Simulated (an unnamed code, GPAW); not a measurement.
# MgBr2 (model structure) sheet: optical absorption, part 2 of 2

A sheet has no bulk dielectric constant, so the results for MgBr2 (model structure) are given per area. The cell was made here by substitution or stacking, whether or not such a phase is known. The cell is first relaxed with the unnamed code.

GPAW 26.7.0; DFT, RPBE, plane-wave PAW (GPAW data sets), scalar-relativistic, RPA, optical limit.

So far: The structure; Relaxation.

### 3. Ground state

First the ground state: is it a metal or has it a gap?

This step: DFT, RPBE, plane-wave PAW (GPAW data sets), scalar-relativistic, ground state (GPAW 26.7.0).

The cell differs from the one that the last finished run ended in (c 30.118 → 19.440 Å).

File gs.py:

```python
from ase import Atoms
from ase.dft.bandgap import bandgap
from gpaw import GPAW, PW, FermiDirac

atoms = Atoms(['Br', 'Br', 'Mg'],
              cell=[[3.95029276, 0.00000000, 0.00000000],
                    [-1.97514638, 3.42105388, 0.00000000],
                    [0.00000000, 0.00000000, 19.44000000]],
              scaled_positions=[[1.00000000, 1.00000000, 0.57775047],
                                [0.66666667, 0.33333333, 0.42224953],
                                [0.33333333, 0.66666667, 0.50000000]],
              pbc=[True, True, False])
atoms.calc = GPAW(mode=PW(400), xc='RPBE', kpts={'size': (7, 7, 1), 'gamma': True},
                  occupations=FermiDirac(0.05), maxiter=150, txt='gs.txt')
print('energy (eV)', atoms.get_potential_energy())
print('Fermi level (eV)', atoms.calc.get_fermi_level())
print('valence electrons', atoms.calc.get_number_of_electrons())
print('gap (eV)', bandgap(atoms.calc, output=None)[0])
print('direct gap (eV)', bandgap(atoms.calc, direct=True, output=None)[0])
atoms.calc.write('gs.gpw')
```

On the command line:

```
$ OMP_NUM_THREADS=1 python gs.py
```

Numbers of over 12 decimals in the logs are rounded to 6 here.

What it wrote:

```text
__  _  _
 | _ |_)|_||  |
 |__||  | ||/\| - 26.7.0

Versions:
  Python: 3.12.14
  ASE:    3.29.0
  Numpy:  2.5.5
  Scipy:  1.18.1
  Libxc:  7.0.0

Input parameters:
  mode=PW(ecut=400.0),
  kpts=MonkhorstPack(size=(7, 7, 1), gamma=True),
  maxiter=150,
  occupations=Occupations(name='fermi-dirac', width=0.05, fixmagmom=False),
  xc=XC(name='RPBE')

Diagonalizing LCAO Hamiltonian
Converting LCAO to pw mode

              Br

        Mg

            Br

Atoms  # Å, Bohr magnetons
|   | symbol |         x |        y |         z |    initial magnetic moments |
| 0 |     Br |  1.975146 | 3.421054 | 11.231469 | ( 0.0000,  0.0000,  0.0000) |
| 1 |     Br |  1.975146 | 1.140351 |  8.208531 | ( 0.0000,  0.0000,  0.0000) |
| 2 |     Mg | -0.000000 | 2.280703 |  9.720000 | ( 0.0000,  0.0000,  0.0000) |

Unit cell  # Å
| periodic |         x |        y |         z |   lengths |     angles |
|      yes |  3.950293 | 0.000000 |  0.000000 |  3.950293 |  90.000000 |
|      yes | -1.975146 | 3.421054 |  0.000000 |  3.950293 |  90.000000 |
|       no |  0.000000 | 0.000000 | 19.440000 | 19.440000 | 120.000000 |

Number of symmetries: 2
Symmetry operations  # r_c * U_cc + t_c -> r_c
|   | kind |            matrix            |
| 0 |  E   |  1, 0, 0,  0, 1, 0,  0, 0, 1 |
| 1 |  σ   | -1, 0, 0,  1, 1, 0,  0, 0, 1 |

BZ-sampling:
  Number of BZ points: 49
  Number of IBZ points: 16

  Monkhorst-Pack size: [7, 7, 1]
  Monkhorst-Pack shift: [0, 0, 0]

K-points  # in reciprocal-cell coordinates
|     |                                coordinates |     weight |
|   0 | (  0.00000000,   0.00000000,   0.00000000) | 0.02040816 |
|   1 | (  0.00000000,   0.14285714,   0.00000000) | 0.04081633 |
|   2 | (  0.00000000,   0.28571429,   0.00000000) | 0.04081633 |
|   3 | (  0.00000000,   0.42857143,   0.00000000) | 0.04081633 |
|   4 | (  0.14285714,   0.00000000,   0.00000000) | 0.08163265 |
|   5 | (  0.14285714,   0.14285714,   0.00000000) | 0.08163265 |
|   6 | (  0.14285714,   0.28571429,   0.00000000) | 0.08163265 |
|   7 | (  0.14285714,   0.42857143,   0.00000000) | 0.04081633 |
|   8 | (  0.28571429,  -0.14285714,   0.00000000) | 0.04081633 |
|   9 | (  0.28571429,   0.00000000,   0.00000000) | 0.08163265 |
| ... |                                            |            |
|  15 | (  0.42857143,   0.42857143,   0.00000000) | 0.08163265 |

Plane wave coefficients: 4827
Cutoff: 400.0 eV

Spin-components: 1 (collinear spins)
Bands:           16
Projectors:      15
Spin-degeneracy: 2
Datatype:        complex128

Parallelization:
  kpt:    1
  domain: 1
  band:   1

Density:
  Valence electrons: 24.0
  Components: 1
  Grid points: [20 20 90]
  Charge: 0.0  # |e|

Potential:
  Grid points: [20 20 90]

species:
  Br:
    name:    Bromine
    id:
    Z:       35.0
    valence: 7
    core:    28
    charge:  0.0  # [|e|]
    compensation charges:
      type: gauss
      rc: 0.35  # [Å]
      lmax: 2
    cutoffs:
      filter: 1.98  # [Å]
      core: 2.38  # [Å]
    projectors
    | kind |    occ | energy [eV] | rcut [Å] |
    |   4s |  2.000 |     -20.068 |    1.111 |
    |   4p |  5.000 |      -7.830 |    1.111 |
    |    s |        |       7.144 |    1.111 |
    |    p |        |      19.381 |    1.111 |
    |    d |        |       0.000 |    1.111 |

    Using partial waves for Br as LCAO basis

  Mg:
    name:    Magnesium
    id:
    Z:       12.0
    valence: 10
    core:    2
    charge:  0.0  # [|e|]
    compensation charges:
      type: gauss
      rc: 0.33  # [Å]
      lmax: 2
    cutoffs:
      filter: 1.86  # [Å]
      core: 0.54  # [Å]
    projectors
    | kind |    occ | energy [eV] | rcut [Å] |
    |   2s |  2.000 |     -80.012 |    1.090 |
    |   3s |  2.000 |      -4.684 |    1.090 |
    |   2p |  6.000 |     -46.607 |    1.085 |
    |   3p |  0.000 |      -1.360 |    1.085 |
    |    d |        |       0.000 |    1.037 |

    Using partial waves for Mg as LCAO basis

Reference energy: -147270.167286  # eV

eigensolver:
  PPCG
  Converge bands: occupied
  niter=2

density mixing:
  MSR1-Mixer
  Pratt-step length: 0.05
  Maximum mixing coefficient: 0.75
  Old densities: 10
  SVD Regularization: 0.005
  Good broyden scale: 1.0
  Trust region scale: 1.0
  Backstep threshold: 4.0
  History deletion threshold: 6.0
  Fourier metric: weight=20.0, sigma=0.015

occupation numbers:
  Fermi-Dirac:
    width: 0.0500  # eV

poisson solver:
  ecut: 3200.0  # eV

xc functional:
  name: RPBE with 2 nearest neighbor stencil

convergence criteria:
- Maximum [total energy] change in last 3 cyles: 0.0005 eV / valence electron
- Maximum integral of absolute [dens]ity change: 0.0001 electrons / valence electron
- Maximum integral of absolute [eigenst]ate change: 4e-08 eV^2 / valence electron
maximum number of iterations: 150

SCF iterations
|iter     |      energy | eigst |  dens |
|iter:   1||   -8.887708 | +0.07 |       |
|iter:   2||   -8.851555 | -1.09 | -1.28 |
|iter:   3||   -8.729349 | -1.15 | -1.31 |
|iter:   4||   -8.716471 | -1.05 | -1.76 |
|iter:   5||   -8.716776 | -1.99 | -2.13 |
|iter:   6||   -8.718322c| -2.83 | -2.45 |
|iter:   7||   -8.718373c| -3.55 | -3.21 |
|iter:   8||   -8.718382c| -4.06 | -3.73 |
|iter:   9||   -8.718384c| -4.46 | -4.39c|
|iter:  10||   -8.718385c| -4.77 | -5.01c|
|iter:  11||   -8.718385c| -5.15 | -5.40c|
|iter:  12||   -8.718386c| -5.71 | -5.67c|
|iter:  13||   -8.718386c| -6.22 | -5.95c|
|iter:  14||   -8.718386c| -6.65 | -6.21c|
|iter:  15||   -8.718386c| -7.12 | -6.61c|
|iter:  16||   -8.718386c| -7.38 | -6.74c|
|iter:  17||   -8.718386c| -7.57c| -7.15c|

Converged in 17 steps
Energy contributions relative to reference atoms: (reference = -147270.167286)

Energy contributions:
  Kinetic:          11.198074
  Coulomb:         -10.550479
  Zero:             -0.079754
  External:          0.000000
  Xc:               -9.286226
  Entropy:           0.000000
  Spinorbit:         0.000000
  ----------------------------
  Free energy:      -8.718386
  Extrapolated:     -8.718386

dipole moment: (-8.102709, -13.465785, -0.000029)  # |e|*Ang

Fermi level: -2.391
Eigenvalues  # (at kpt = [0.000, 0.000, 0.000])
| band index |      eig [eV] | occ [0-2] |
|          0 |       -79.453 |     2.000 |
|        ... |               |           |
|          4 |       -18.101 |     2.000 |
|          5 |       -17.643 |     2.000 |
|          6 |        -7.326 |     2.000 |
|          7 |        -5.152 |     2.000 |
|          8 |        -5.152 |     2.000 |
|          9 |        -5.138 |     2.000 |
|         10 |        -4.852 |     2.000 |
|         11 |        -4.852 |     2.000 |
|         12 |        -0.062 |     0.000 |
|         13 |         1.280 |     0.000 |
|         14 |         2.249 |     0.000 |
|         15 |         2.261 |     0.000 |

Gap: 4.790 eV
Transition (v -> c):
  (s=0, k=0, n=11, [0.00, 0.00, 0.00]) -> (s=0, k=0, n=12, [0.00, 0.00, 0.00])
No difference between direct/indirect transitions
vacuum-level: 2.588  # V

--- standard output ---
energy (eV) -8.718386
Fermi level (eV) -2.391150
valence electrons 24.0
gap (eV) 4.789791
direct gap (eV) 4.789791
```

This step gave:

- energy: -8.718 eV
- Fermi energy: -2.391 eV
- gap on the k-mesh: 4.790 eV
- direct gap on the mesh: 4.790 eV
- electrons: 24

There is a gap, 4.79 eV on this mesh (points off the mesh can give less), so no carriers' term is needed.

### 4. Bands for the response

The response needs many more empty bands than the density does.

This step: DFT, RPBE, plane-wave PAW (GPAW data sets), scalar-relativistic, bands at fixed density (GPAW 26.7.0).

File nscf.py:

```python
from ase.dft.bandgap import bandgap
from gpaw import GPAW, FermiDirac

calc = GPAW('gs.gpw').fixed_density(kpts={'size': (18, 18, 1), 'gamma': True}, nbands=59, convergence={'bands': 53},
                                    occupations=FermiDirac(0.001), txt='nscf.txt')
print('gap (eV)', bandgap(calc, output=None)[0])
print('direct gap (eV)', bandgap(calc, direct=True, output=None)[0])
print('top band over the Fermi level (eV)', min(calc.get_eigenvalues(kpt=k)[52] for k in range(len(calc.get_ibz_k_points()))) - calc.get_fermi_level())
calc.write('full.gpw', mode='all')
```

On the command line:

```
$ OMP_NUM_THREADS=1 python nscf.py
```

What it wrote:

```text
Diagonalizing LCAO Hamiltonian
Converting LCAO to pw mode
convergence criteria:
- Maximum integral of absolute [eigenst]ate change: 4e-08 eV^2 / valence electron
maximum number of iterations: 150

SCF iterations
|iter     |      energy | eigst |  dens |
|iter:   1||             | +3.58 |       |
|iter:   2||             | +2.41 |       |
|iter:   3||             | +1.78 |       |
|iter:   4||             | +0.88 |       |
|iter:   5||             | +0.20 |       |
|iter:   6||             | -0.70 |       |
|iter:   7||             | -1.40 |       |
|iter:   8||             | -2.26 |       |
|iter:   9||             | -2.96 |       |
|iter:  10||             | -3.76 |       |
|iter:  11||             | -4.41 |       |
|iter:  12||             | -5.13 |       |
|iter:  13||             | -5.75 |       |
|iter:  14||             | -6.44 |       |
|iter:  15||             | -7.12 |       |
|iter:  16||             | -7.80c|       |
SCF steps: 16
  __  _  _
 | _ |_)|_||  |
 |__||  | ||/\| - 26.7.0

Versions:
  Python: 3.12.14
  ASE:    3.29.0
  Numpy:  2.5.5
  Scipy:  1.18.1
  Libxc:  7.0.0

Input parameters:
  mode=PW(ecut=400.0),
  convergence={'bands': 53},
  gpts=array([20, 20, 90]),
  kpts=MonkhorstPack(size=(18, 18, 1), gamma=True),
  maxiter=150,
  nbands=59,
  occupations=Occupations(name='fermi-dirac', width=0.001, fixmagmom=False),
  parallel={},
  xc=XC(name='RPBE')

--- standard output ---
gap (eV) 4.789791
direct gap (eV) 4.789791
top band over the Fermi level (eV) 17.732723
```

### 5. Dielectric function, RPA

Transitions between filled and empty bands, summed over the zone, give the optical response, so mesh, band count and broadening shape it.

The induced potential is part of this response.

This step: DFT, RPBE, plane-wave PAW (GPAW data sets), scalar-relativistic, RPA, optical limit (GPAW 26.7.0).

File df.py:

```python
from gpaw.response.df import DielectricFunction

df = DielectricFunction('full.gpw', frequencies={'type': 'nonlinear', 'domega0': 0.03, 'omega2': 8},
                        ecut=50,
                        eta=0.1,
                        nbands=53,
                        truncation='2D',
                        txt='df.txt')
for direction in ['x', 'z']:
    df.get_polarizability(xc='RPA', direction=direction, filename=f'df_{direction}.csv')
```

On the command line:

```
$ OMP_NUM_THREADS=1 python df.py
```

What it wrote:

```text
Using integrator: PointIntegrator
NonLinearFrequencyDescriptor(from 0.000 to 97.120 eV, 538 points)
Nonperiodic BCs:  [False False  True]
Using integrator: PointIntegrator
NonLinearFrequencyDescriptor(from 0.000 to 97.120 eV, 538 points)
Nonperiodic BCs:  [False False  True]

Calculating chi0 body with:
    Ground state adapter containing:
    Number of spins: 1
    Number of kpoints: 324
    Number of irreducible kpoints: 91
    Number of completely occupied states: 12
    Number of partially occupied states: 12

    Linear response parametrization:
    q_c: [0.0, 0.0, 0.0]
    Number of frequency points: 538
    Planewave cutoff: 50.0
    Number of bands: 53
    Number of planewaves: 203
    Broadening (eta): 0.1

Integrating chi0 body.

Symmetries of q_c:
    Direct symmetries (Uq -> q): 2
    Indirect symmetries (TUq -> q): 2
In total 4 allowed symmetries.

91 groups of equivalent kpoints. 71.913580% reduction.

Integral kind: spectral function

Calculating chi0 optical extensions with:
    Ground state adapter containing:
    Number of spins: 1
    Number of kpoints: 324
    Number of irreducible kpoints: 91
    Number of completely occupied states: 12
    Number of partially occupied states: 12

    Linear response parametrization:
    Number of frequency points: 538
    Planewave cutoff: 50.0
    Number of bands: 53
    Number of planewaves: 203
    Broadening (eta): 0.1
Integrating chi0 head and wings.

Symmetries of q_c:
    Direct symmetries (Uq -> q): 2
    Indirect symmetries (TUq -> q): 2
In total 4 allowed symmetries.

91 groups of equivalent kpoints. 71.913580% reduction.

Integral kind: spectral function wings
```

Read-outs, printed or worked out from the files:

| Quantity | Value |
| --- | --- |
| static polarisability along x | 1.046 Å |
| strongest absorbance peak | 7.361 eV |
| peak absorbance | 11.71 % |

Some rows of df_x.csv (energy; Re and Im without local fields; Re and Im with them):

```text
0.000000, 1.331067, -0.000000, 1.045775, 0.000000
0.460735, 1.335556, 0.001959, 1.049128, 0.001463
0.943989, 1.350173, 0.004126, 1.060053, 0.003085
1.451455, 1.377402, 0.006678, 1.080426, 0.005001
1.984998, 1.421286, 0.009911, 1.113335, 0.007444
2.546682, 1.488788, 0.014400, 1.164158, 0.010872
3.138794, 1.593125, 0.021470, 1.243307, 0.016375
3.763875, 1.764563, 0.035348, 1.375392, 0.027561
4.424758, 2.113571, 0.087213, 1.655254, 0.072360
5.124608, 2.312592, 0.725603, 1.763277, 0.658695
5.866977, 2.795120, 0.820026, 1.999000, 0.679478
6.655862, 3.190283, 3.526288, 2.434075, 2.203669
7.495775, 0.491873, 3.103004, 0.209985, 2.383782
8.391833, 0.406453, 2.354652, 0.290921, 1.601711
9.349861, -0.070185, 2.574507, 0.065998, 1.412833
10.376517, -1.794163, 2.058656, -0.379355, 1.969070
11.479449, -1.124641, 1.132011, -0.598200, 1.088632
12.667487, -0.878788, 0.997161, -0.265694, 0.742838
13.950874, -0.754804, 0.362104, -0.621084, 0.487117
```

The absorbance of the free sheet, E ∥ x has structure finer than the step of the table below, so its rows give means over 0.5 eV, whole bins alone (the curve runs from 0 to 15.0 eV). Peaks (eV: height): 7.38: 11.7, 10.10: 11.6, 13.08: 7.18.

Values under the direct gap are tails of Lorentzian lines. Absorbance of the free sheet, E ∥ x against photon energy; means over each step:

```tsv
photon energy (eV)	absorbance of the free sheet, E ∥ x (%)
0.5	5.5e-4
1.0	0.00214
1.5	0.00504
2.0	0.00969
2.5	0.0170
3.0	0.0286
3.5	0.0492
4.0	0.0940
4.5	0.332
5.0	1.85
5.5	2.25
6.0	2.84
6.5	5.86
7.0	9.70
7.5	10.4
8.0	7.96
8.5	7.73
9.0	8.25
9.5	8.16
10.0	11.0
10.5	10.5
11.0	7.38
11.5	7.01
12.0	6.00
12.5	5.03
13.0	6.74
13.5	6.00
14.0	4.30
14.5	3.73
```

The Im polarisability per area has structure finer than the step of the table below, so its rows give means over 0.5 eV, whole bins alone (the curve runs from 0 to 15.0 eV). Peaks (eV: height): E ∥ x 7.38: 2.82, 10.10: 2.06; E ∥ z 12.50: 0.293, 14.49: 0.608.

Values under the direct gap are tails of Lorentzian lines. Im polarisability per area against photon energy; means over each step:

```tsv
photon energy (eV)	E ∥ x (Å)	E ∥ z (Å)
0.5	0.00159	1.5e-4
1.0	0.00329	3.0e-4
1.5	0.00522	4.5e-4
2.0	0.00755	6.3e-4
2.5	0.0106	8.3e-4
3.0	0.0149	0.00106
3.5	0.0220	0.00137
4.0	0.0367	0.00183
4.5	0.114	0.00281
5.0	0.592	0.0106
5.5	0.659	0.0258
6.0	0.763	0.0333
6.5	1.51	0.0381
7.0	2.42	0.0368
7.5	2.44	0.0815
8.0	1.70	0.0846
8.5	1.55	0.0862
9.0	1.57	0.138
9.5	1.47	0.159
10.0	1.94	0.138
10.5	1.76	0.120
11.0	1.14	0.133
11.5	1.03	0.137
12.0	0.838	0.155
12.5	0.666	0.250
13.0	0.874	0.237
13.5	0.745	0.332
14.0	0.505	0.482
14.5	0.420	0.573
```

Table of Re polarisability per area by photon energy:

```tsv
photon energy (eV)	E ∥ x (Å)	E ∥ z (Å)
0.0	1.05	0.324
0.5	1.05	0.324
1.0	1.06	0.325
1.5	1.08	0.327
2.0	1.11	0.330
2.5	1.16	0.334
3.0	1.22	0.338
3.5	1.31	0.344
4.0	1.45	0.352
4.5	1.71	0.363
5.0	1.77	0.383
5.5	1.79	0.385
6.0	1.92	0.394
6.5	2.64	0.388
7.0	1.77	0.425
7.5	0.212	0.430
8.0	0.355	0.422
8.5	0.182	0.436
9.0	0.232	0.477
9.5	0.276	0.403
10.0	0.107	0.412
10.5	-0.694	0.403
11.0	-0.747	0.457
11.5	-0.608	0.471
12.0	-0.634	0.531
12.5	-0.367	0.527
13.0	-0.386	0.558
13.5	-0.597	0.612
14.0	-0.594	0.585
14.5	-0.449	0.412
```

### 6. What came out

| Property | Result |
| --- | --- |
| static polarisability along x | 1.05 Å |
| strongest absorbance peak | 7.36 eV |
| peak absorbance | 11.7 % |

In words: At this level (RPBE, RPA) the MgBr2 sheet has a static in-plane polarisability of 1.05 Å and absorbs 0.0 % of green light at normal incidence. In the base run the highest peak of the absorbance is 11.7 % of normally incident light, at 7.36 eV (E ∥ x, up to 15 eV). On the mesh the gap is 4.79 eV and the least direct gap 4.79 eV. Excitons and phonon-assisted transitions are missing; RPBE gaps are as a rule too small, which pulls the onset down and the polarisability up. The sum runs over mesh points, so small or evenly spaced maxima can still be ripples of the mesh. GPAW gives the polarisability directly, with the Coulomb interaction cut off across the sheet.

[Machine, clock and banner lines and Python warnings are left out of the logs.]

[Logs are printed without paths, hosts, clocks, repeated set-up lines and the standing remarks that a program may print on its own settings, such as how far it seeks lower states.]

[Hosts, paths, dates, database ids (printed as entryN), source tags and the programs' standing remarks are cut or masked in the printed files.]
